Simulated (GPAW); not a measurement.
# B K-edge XANES of B on a N site in Ti3AlN, part 2 of 3

What would an atomic-resolution core-loss or X-ray measurement see at and around this defect? System: B on a N site in Ti3AlN.

GPAW 26.7.0; X-ray absorption from dipole matrix elements to empty bands, plane-wave PAW PBE.

So far. Step 3 (The field without a hole): The mesh shows no gap, so the system is treated as a metal and the core electron is put at the Fermi level (neutral cell).

### Step 5. Spectrum with XCH, B atom 17

The holes are 7.1 Å apart. In GPAW the data set carries the hole's charge, so charge=0 means a charged cell and charge=-1 a neutral one. The excited electron is kept in the cell, where it fills the lowest empty states and screens the hole. After the field has converged, empty bands are computed with the density fixed and the dipole matrix elements are summed.

The absorber has 6 Ti at 2.09 Å (octahedral; the defect atom itself).

File xas.py:

```python
import numpy as np
from ase import Atoms
from ase.parallel import parprint, paropen
from gpaw import GPAW, PW, FermiDirac, Mixer, MixerDif, setup_paths
from gpaw.test import gen
setup_paths.insert(0, '.')
gen('B', name='fch1s', xcname='PBE', corehole=(1, 0, 1), write_xml=True)
from gpaw.mpi import world
world.barrier()

atoms = Atoms('Ti12Al4BN3',
    cell=[[4.11700859, 4.11700859, 4.11700859],
     [-4.11700859, 4.11700859, -4.11700859],
     [-4.11700859, 4.11700859, 4.11700859]],
    scaled_positions=[[0.2457138, 0, 0.2542858],
     [0.75, 0.5000001, 0.25],
     [0.25, 0.4999999, 0.75],
     [0.7542862, 0, 0.7457142],
     [0.4999995, 0.2542858, 0.7457142],
     [0, 0.75, 0.75],
     [0.5000005, 0.7457142, 0.2542858],
     [0, 0.25, 0.25],
     [0.2457138, 0.7457142, 0],
     [0.7542862, 0.2542858, 0],
     [0.25, 0.25, 0.5000001],
     [0.75, 0.75, 0.4999999],
     [0, 0, 0],
     [0.5, 0.5, 0],
     [0, 0.5, 0.5],
     [0.5, 0, 0.5],
     [0.5, 0, 0],
     [0, 0.5, 0],
     [0.5, 0.5, 0.5],
     [0, 0, 0.5]],
    pbc=True)
atoms.calc = calc = GPAW(legacy_gpaw=True, mode=PW(450), xc='PBE', setups={16: 'fch1s'},
    kpts={'size': (4, 4, 4), 'gamma': True}, occupations=FermiDirac(0.1),
    charge=-1, mixer=Mixer(0.1, 5, 50), maxiter=150,
    convergence={'density': 0.0001}, txt='scf.txt')
energy = atoms.get_potential_energy() + calc.get_reference_energy()
ef = calc.get_fermi_level()
out = dict(energy=energy, fermi=ef, forces=atoms.get_forces().tolist())
parprint(f'all-electron energy {energy:.4f} eV, Fermi level {ef:.4f} eV')
ev = np.array([[calc.get_eigenvalues(k, s) for k in range(len(calc.get_ibz_k_points()))] for s in range(calc.get_number_of_spins())])
out['homo'], out['lumo'], out['counts'] = ev[ev < ef].max(), ev[ev > ef].min(), sorted(set((ev < ef).sum((0, 2)).tolist()))
out['filled'] = (ev[:, 0] < ef).sum(1).tolist()

from ase.units import Ha
from gpaw.xas import dipole_matrix_elements
nb = int(calc.get_number_of_electrons() / 2) + 192
top, nb = nb, nb + 8 + nb // 12
nscf = calc.fixed_density(kpts={'size': (5, 5, 5), 'gamma': True}, nbands=nb,
    convergence={'bands': top, 'eigenstates': 1e-5}, maxiter=60, txt='nscf.txt')
cell = atoms.cell.array
ops = [cell.T @ U.T @ np.linalg.inv(cell.T) for U in nscf.wfs.kd.symmetry.op_scc]
E = np.arange(-6, 28, 0.1)
fwhm = np.interp(E, [4, 25], [0.9, 3.5])
Y, X, zero, highest = 0, 0, 1e9, 1e9
for spin in range(nscf.get_number_of_spins()):
    wfs = nscf.wfs
    A = dipole_matrix_elements(wfs.setups[16])
    eps = np.zeros((wfs.kd.nibzkpts, nb))
    d = np.zeros((3, A.shape[1], wfs.kd.nibzkpts, nb), complex)
    for kpt in wfs.kpt_u:
        if kpt.s == spin and 16 in kpt.P_ani:
            eps[kpt.k] = kpt.eps_n * Ha
            d[:, :, kpt.k] = (kpt.weight * wfs.nspins / 2) ** 0.5 * np.inner(A, kpt.P_ani[16])
    world.sum(eps)
    world.sum(d)
    T = np.einsum('amkn,bmkn->abkn', d, d.conj()).real
    T = sum(np.einsum('ai,ijkn,bj->abkn', R, T, R) for R in ops) / len(ops)
    empty = eps > ef
    zero, highest = min(zero, eps[empty].min()), min(highest, eps[:, top - 1].min())
    lines = [(eps, T, empty)] if spin == 0 else lines + [(eps, T, empty)]
for eps, T, empty in lines:
    f = np.einsum('aakn->akn', T).reshape(3, -1)
    x = eps.ravel() - zero
    w = np.interp(x, E, fwhm) / 2.35482
    g = np.exp(-0.5 * ((E[:, None] - x) / w) ** 2) / (w * (2 * np.pi) ** 0.5)
    Y = Y + (f * empty.ravel()) @ g.T
    X = X + (f * ~empty.ravel()) @ g.T
out.update(E=E.round(2).tolist(), xas=Y.tolist(), xes=X.tolist(), zero=zero, valid=highest - zero, nk=len(eps), nb=nb)
for i in range(0, len(E), 10):
    parprint(f'{E[i]:7.2f}', *(f'{v:10.3e}' for v in Y[:, i]))
import json
with paropen('out.json', 'w') as f:
    json.dump(out, f)
```

Launch:

```
> OMP_NUM_THREADS=1 mpirun -n 4 gpaw python xas.py
```

Numbers of over 12 decimals in the logs are rounded to 6 here.

The program printed:

```text
Input parameters:
  charge: -1
  convergence: {density: 0.0001}
  kpts: {gamma: True,
         size: (4, 4, 4)}
  maxiter: 150
  mixer: {backend: pulay,
          beta: 0.1,
          method: separate,
          nmaxold: 5,
          weight: 50}
  mode: {ecut: 450.000000,
         name: pw}
  occupations: {fixmagmom: False,
                name: fermi-dirac,
                width: 0.1}
  setups: {16: fch1s}
  xc: PBE

Initialize ...

[... PAW data sets ...]

Reference energy: -310009.444182  # eV

Spin-paired calculation

[... convergence settings ...]
Symmetries present (total): 4
  [... symmetry matrices ...]

64 k-points: 4 x 4 x 4 Monkhorst-Pack grid + [1/8,1/8,1/8]
24 k-points in the irreducible part of the Brillouin zone
       k-points in crystal coordinates                weights
   0:     0.00000000    0.00000000    0.00000000          1/64
   1:     0.00000000    0.25000000   -0.25000000          2/64
   2:     0.00000000    0.25000000    0.00000000          4/64
   3:     0.00000000    0.25000000    0.25000000          2/64
   4:     0.00000000    0.50000000    0.00000000          2/64
   5:     0.00000000    0.50000000    0.25000000          4/64
   6:     0.00000000    0.50000000    0.50000000          1/64
   7:     0.25000000   -0.25000000    0.25000000          2/64
   8:     0.25000000    0.00000000    0.00000000          2/64
   9:     0.25000000    0.00000000    0.25000000          4/64
          ...
  23:     0.50000000    0.50000000    0.50000000          1/64

Wave functions: Plane wave expansion
  Cutoff energy: 450.000 eV
  Number of coefficients (min, max): 6002, 6084
  Pulay-stress correction: 0.000000 eV/Ang^3 (de/decut=0.000000)
  Using FFTW library
  Wavefunction extrapolation:
    Improved wavefunction reuse through dual PAW basis

Occupation numbers: Fermi-Dirac:
  width: 0.1000  # eV

Eigensolver
   Davidson(niter=2)

Densities:
  Coarse grid: 35*35*35 grid
  Fine grid: 70*70*70 grid
  Total Charge: 0.000000

Density mixing:
  Method: separate
  Backend: pulay
  Linear mixing parameter: 0.1
  old densities: 5
  Width of damping distribution: 1.1
  Damping of long wavelength oscillations: 50

[... Hamiltonian set-up ...]
Number of atoms: 20
Number of atomic orbitals: 188
Number of bands in calculation: 109
Number of valence electrons: 175
Bands to converge: occupied

... initialized

Initializing position-dependent things.

Density initialized from atomic densities
Creating initial wave functions:
  109 bands from LCAO basis set

                          Ti

                     Ti
                       TiAl
                Ti   N    Ti
                    Ti        Ti

           Ti      N Ti Ti   B
               Al        Al
                   Ti

                    TiAl
                   N

Atomic positions and initial magnetic moments

Positions:
   0 Ti    -0.035291    2.058503    2.058503    ( 0.0000,  0.0000,  0.0000)
   1 Ti    -0.000000    6.175513    2.058504    ( 0.0000,  0.0000,  0.0000)
   2 Ti    -4.117008    6.175512    2.058505    ( 0.0000,  0.0000,  0.0000)
   3 Ti     0.035291    6.175515    6.175515    ( 0.0000,  0.0000,  0.0000)
   4 Ti    -2.058506    6.175511    4.081717    ( 0.0000,  0.0000,  0.0000)
   5 Ti    -6.175513    6.175513    0.000000    ( 0.0000,  0.0000,  0.0000)
   6 Ti    -2.058502    6.175515    0.035291    ( 0.0000,  0.0000,  0.0000)
[...]
17 N     -2.058504    2.058504   -2.058504    ( 0.0000,  0.0000,  0.0000)
  18 N     -2.058504    6.175513    2.058504    ( 0.0000,  0.0000,  0.0000)
  19 N     -2.058504    2.058504    2.058504    ( 0.0000,  0.0000,  0.0000)

Unit cell:
           periodic     x           y           z      points  spacing
  1. axis:    yes    4.117009    4.117009    4.117009    35     0.1664
  2. axis:    yes   -4.117009    4.117009   -4.117009    35     0.1664
  3. axis:    yes   -4.117009    4.117009    4.117009    35     0.1664

  Lengths:   7.130868   7.130868   7.130868
  Angles:   70.528779  70.528779 109.471221

Effective grid spacing dv^(1/3) = 0.1867

iter:   1  -189.783520
iter:   2  -165.105584   +0.09  -1.03
iter:   3  -157.186486   -0.01  -1.22
iter:   4  -154.938817   -0.16  -1.37
iter:   5  -155.941929   -0.64  -1.60
iter:   6  -156.322515   -1.14  -1.61
iter:   7  -155.419272   -0.91  -1.67
iter:   8  -155.320456   -2.00  -2.11
iter:   9  -155.254785   -2.05  -2.30
iter:  10  -155.254406c  -2.95  -2.88
iter:  11  -155.253436c  -3.28  -2.92
iter:  12  -155.253775c  -3.67  -3.04
iter:  13  -155.253917c  -3.78  -3.32
iter:  14  -155.253750c  -4.25  -3.37
iter:  15  -155.253777c  -4.31  -3.53
iter:  16  -155.253813c  -4.68  -3.66
iter:  17  -155.253789c  -5.00  -3.89
iter:  18  -155.253803c  -5.09  -4.09c
iter:  19  -155.253822c  -5.35  -4.10c
iter:  20  -155.253833c  -5.48  -4.25c
iter:  21  -155.253841c  -5.70  -4.30c
iter:  22  -155.253845c  -5.96  -4.37c
iter:  23  -155.253869c  -5.95  -4.45c
iter:  24  -155.253859c  -6.26  -4.50c
[...]
iter:  28  -155.253857c  -7.07  -5.11c
iter:  29  -155.253858c  -7.21  -5.23c
iter:  30  -155.253857c  -7.38  -5.29c
iter:  31  -155.253859c  -7.60c -5.48c

Converged after 31 iterations.

Dipole moment: (-0.000000, -0.000000, 0.000000) |e|*Ang

Energy contributions relative to reference atoms: (reference = -310009.444182)

Kinetic:       +167.661359
Potential:     -158.175552
External:        +0.000000
XC:            -163.911121
Entropy (-ST):   -0.569623
Local:           -0.543733
SIC:             +0.000000
--------------------------
Free energy:   -155.538670
Extrapolated:  -155.253859

Showing only first 2 kpts
 Kpt  Band  Eigenvalues  Occupancy
  0    85      9.29188    0.76095
  0    86      9.29189    0.76090
  0    87      9.29189    0.76090
  0    88      9.49976    0.14267

  1    85      8.74072    1.98693
  1    86      9.09705    1.62329
  1    87      9.11959    1.54951
[...]
Fermi level: 9.24313

No gap
No difference between direct/indirect transitions

Forces in eV/Ang:
  0 Ti    0.47100    0.00009   -0.00008
  1 Ti    0.00005    0.00001    0.00001
  2 Ti   -0.00005   -0.00001   -0.00001
  3 Ti   -0.47100   -0.00009    0.00008
  4 Ti   -0.00008   -0.00008    0.47105
  5 Ti    0.00000   -0.00000    0.00000
  6 Ti    0.00008    0.00008   -0.47105
[...]
17 N     0.00000    0.00000    0.00000
 18 N     0.00000    0.00000    0.00000
 19 N     0.00000    0.00000    0.00000
Scalar-relativistic atomic PBE calculation for B (Boron, Z=5)
Core hole in 1s state (1s occupation: 1.0)
300 radial gridpoints.
|------------------------------------------------|
|------------------------------------------------|
[... the atom generator's iteration count ...]

Energy contributions:
-------------------------
Kinetic:      +16.923827
XC:            -2.446370
Potential:    -31.470903
-------------------------
Total:        -16.993446

state      eigenvalue         ekin         rmax
-----------------------------------------------
1s^1.0 :    -8.619813    12.014061        0.202
2s^2.0 :    -0.872538     1.686908        1.272
2p^1.0 :    -0.649578     1.535951        1.118
-----------------------------------------------
(units: Bohr and Hartree)

Generating PAW setup
Kinetic energy of the core from tauc = 12.018096
Cutoffs:
rc(s)=1.200
rc(p)=1.200
rc(d)=1.200
rc(vbar)=1.080
rc(comp)=1.200
rc(nct)=1.200

Kinetic energy of the core states: 12.014061
Charge: 1.0
Core electrons: 1.0
Valence electrons: 3.0
Pseudo-core charge: 0.035742
Shape function alpha=6.944
Pseudo-electron charge 3.043936
state    eigenvalue         norm
--------------------------------
2s(2) :    -0.872538     1.031866
*s    :     0.127462
2p(1) :    -0.649578     0.944462
*p    :     0.350422
*d    :     0.000000
--------------------------------

Diagonalizing with gridspacing h=0.050

state   all-electron     PAW
-------------------------------
2s:      -0.872538    -0.873275
2p:      -0.649578    -0.650581
*d:                   -0.077574
*f:                   -0.014711
-------------------------------
all-electron energy -310164.6980 eV, Fermi level 9.2431 eV
[...]
25.00  1.899e-04  1.899e-04  1.899e-04
  26.00  2.006e-04  2.006e-04  2.006e-04
  27.00  2.078e-04  2.078e-04  2.078e-04
```

Run time: 13 min. Hardware: 4 MPI ranks of Arm Neoverse V2, shared host; peak memory 0.98 GiB.

The B K spectrum, B atom 17, excited-electron core hole (neutral cell) (energy from the lowest empty level; intensity scaled to a mean of 1 over the first 20 eV):

```
E (eV)  intensity
  -2.0       0.00
  -1.5       0.00
  -1.0       0.00
  -0.5       0.06
   0.0       0.39
   0.5       0.78
   1.0       0.76
   1.5       0.42
   2.0       0.31
   2.5       0.97
   3.0       1.81
   3.5       1.80
   4.0       1.36
   4.5       1.15
   5.0       1.30
   5.5       1.37
   6.0       1.52
   6.5       1.46
   7.0       1.09
   7.5       1.00
   8.0       1.33
   8.5       1.66
   9.0       1.60
   9.5       1.22
  10.0       0.84
  10.5       0.59
  11.0       0.45
  11.5       0.38
  12.0       0.41
  12.5       0.54
  13.0       0.77
  13.5       1.06
  14.0       1.32
  14.5       1.47
  15.0       1.47
  15.5       1.31
  16.0       1.03
  16.5       0.75
  17.0       0.56
  17.5       0.49
  18.0       0.53
  18.5       0.66
  19.0       0.79
  19.5       0.89
  20.0       0.92
  20.5       0.88
  21.0       0.79
  21.5       0.69
  22.0       0.59
  22.5       0.52
  23.0       0.47
  23.5       0.44
  24.0       0.43
  24.5       0.43
  25.0       0.44
  25.5       0.45
  26.0       0.46
  26.5       0.47
  27.0       0.48
  27.5       0.49
```

Main maxima below 24 eV (height): 0.7 eV (0.83), 3.2 eV (1.89), 6.2 eV (1.55), 8.7 eV (1.69), 14.7 eV (1.49) and 19.9 eV (0.92). A K edge sees empty p states on the absorber.

The total-energy difference is 191.17 eV. One term is added: -5.59 eV, since the hole is spin-paired here and a spin-polarised one costs that much less in the free atom (computed apart). The photon energy is then 185.58 eV. The functional leaves an error of a few eV in such absolute values.

### Step 6. Cell without a hole, the energy reference

The absorbing element, whose data set is made anew, changes for the next run, so it gets a reference energy of its own.

File scf.py:

```python
import numpy as np
from ase import Atoms
from ase.parallel import parprint, paropen
from gpaw import GPAW, PW, FermiDirac, Mixer, MixerDif, setup_paths
from gpaw.test import gen
setup_paths.insert(0, '.')
gen('Ti', name='nch1s', xcname='PBE', corehole=(1, 0, 0), write_xml=True)
from gpaw.mpi import world
world.barrier()

atoms = Atoms('Ti12Al4BN3',
    cell=[[4.11700859, 4.11700859, 4.11700859],
     [-4.11700859, 4.11700859, -4.11700859],
     [-4.11700859, 4.11700859, 4.11700859]],
    scaled_positions=[[0.2457138, 0, 0.2542858],
     [0.75, 0.5000001, 0.25],
     [0.25, 0.4999999, 0.75],
     [0.7542862, 0, 0.7457142],
     [0.4999995, 0.2542858, 0.7457142],
     [0, 0.75, 0.75],
     [0.5000005, 0.7457142, 0.2542858],
     [0, 0.25, 0.25],
     [0.2457138, 0.7457142, 0],
     [0.7542862, 0.2542858, 0],
     [0.25, 0.25, 0.5000001],
     [0.75, 0.75, 0.4999999],
     [0, 0, 0],
     [0.5, 0.5, 0],
     [0, 0.5, 0.5],
     [0.5, 0, 0.5],
     [0.5, 0, 0],
     [0, 0.5, 0],
     [0.5, 0.5, 0.5],
     [0, 0, 0.5]],
    pbc=True)
atoms.calc = calc = GPAW(legacy_gpaw=True, mode=PW(450), xc='PBE', setups={0: 'nch1s'},
    kpts={'size': (4, 4, 4), 'gamma': True}, occupations=FermiDirac(0.1),
    charge=0, mixer=Mixer(0.1, 5, 50), maxiter=150,
    convergence={'density': 0.0001}, txt='scf.txt')
energy = atoms.get_potential_energy() + calc.get_reference_energy()
ef = calc.get_fermi_level()
out = dict(energy=energy, fermi=ef, forces=atoms.get_forces().tolist())
parprint(f'all-electron energy {energy:.4f} eV, Fermi level {ef:.4f} eV')
ev = np.array([[calc.get_eigenvalues(k, s) for k in range(len(calc.get_ibz_k_points()))] for s in range(calc.get_number_of_spins())])
out['homo'], out['lumo'], out['counts'] = ev[ev < ef].max(), ev[ev > ef].min(), sorted(set((ev < ef).sum((0, 2)).tolist()))
out['filled'] = (ev[:, 0] < ef).sum(1).tolist()
import json
with paropen('out.json', 'w') as f:
    json.dump(out, f)
```

Launch:

```
> OMP_NUM_THREADS=1 mpirun -n 4 gpaw python scf.py
```

The program printed:

```text
Input parameters:
  convergence: {density: 0.0001}
  kpts: {gamma: True,
         size: (4, 4, 4)}
  maxiter: 150
  mixer: {backend: pulay,
          beta: 0.1,
          method: separate,
          nmaxold: 5,
          weight: 50}
  mode: {ecut: 450.000000,
         name: pw}
  occupations: {fixmagmom: False,
                name: fermi-dirac,
                width: 0.1}
  setups: {0: nch1s}
  xc: PBE

Initialize ...
[...]
4s(2) :    -0.164137     0.992018
3p(6) :    -1.428160     0.433832
4p(0) :    -0.053893     0.982293
3d(2) :    -0.156485     0.588344
*d    :     0.843515
--------------------------------

Diagonalizing with gridspacing h=0.050

state   all-electron     PAW
-------------------------------
3s:      -2.301366    -2.301666
3p:      -1.428160    -1.428851
3d:      -0.156485    -0.156983
*f:                    0.063889
-------------------------------
all-electron energy -310355.8673 eV, Fermi level 9.1755 eV
[key lines of the parts left out:]
Converged after 27 iterations.
Dipole moment: (0.000000, 0.000000, 0.000000) |e|*Ang
Free energy:   -139.610899
Fermi level: 9.17548
```

The job ended after 5.4 min (4 MPI ranks; peak memory 0.54 GiB).

Reference energy: -310355.867 eV with the cores included.

(Continued in part 3 of 3.)

[Banner, clock and machine lines of the logs are left out without a mark of their own.]

[Logs are printed without paths, hosts, clocks, repeated set-up lines and the standing remarks that a program may print on its own settings, such as how far it seeks lower states.]

[Hosts, paths, dates, database ids (printed as entryN), source tags and the programs' standing remarks are cut or masked in the printed files.]

[Lists of maxima count a maximum above −3 eV only where it reaches 4 % of the highest in the window and stands out from its surroundings by 2 % of it (1.5 % where it reaches 55 %); shoulders and weaker maxima are passed over, and of the rest the first, up to two pre-edge ones and the few strongest are named.]
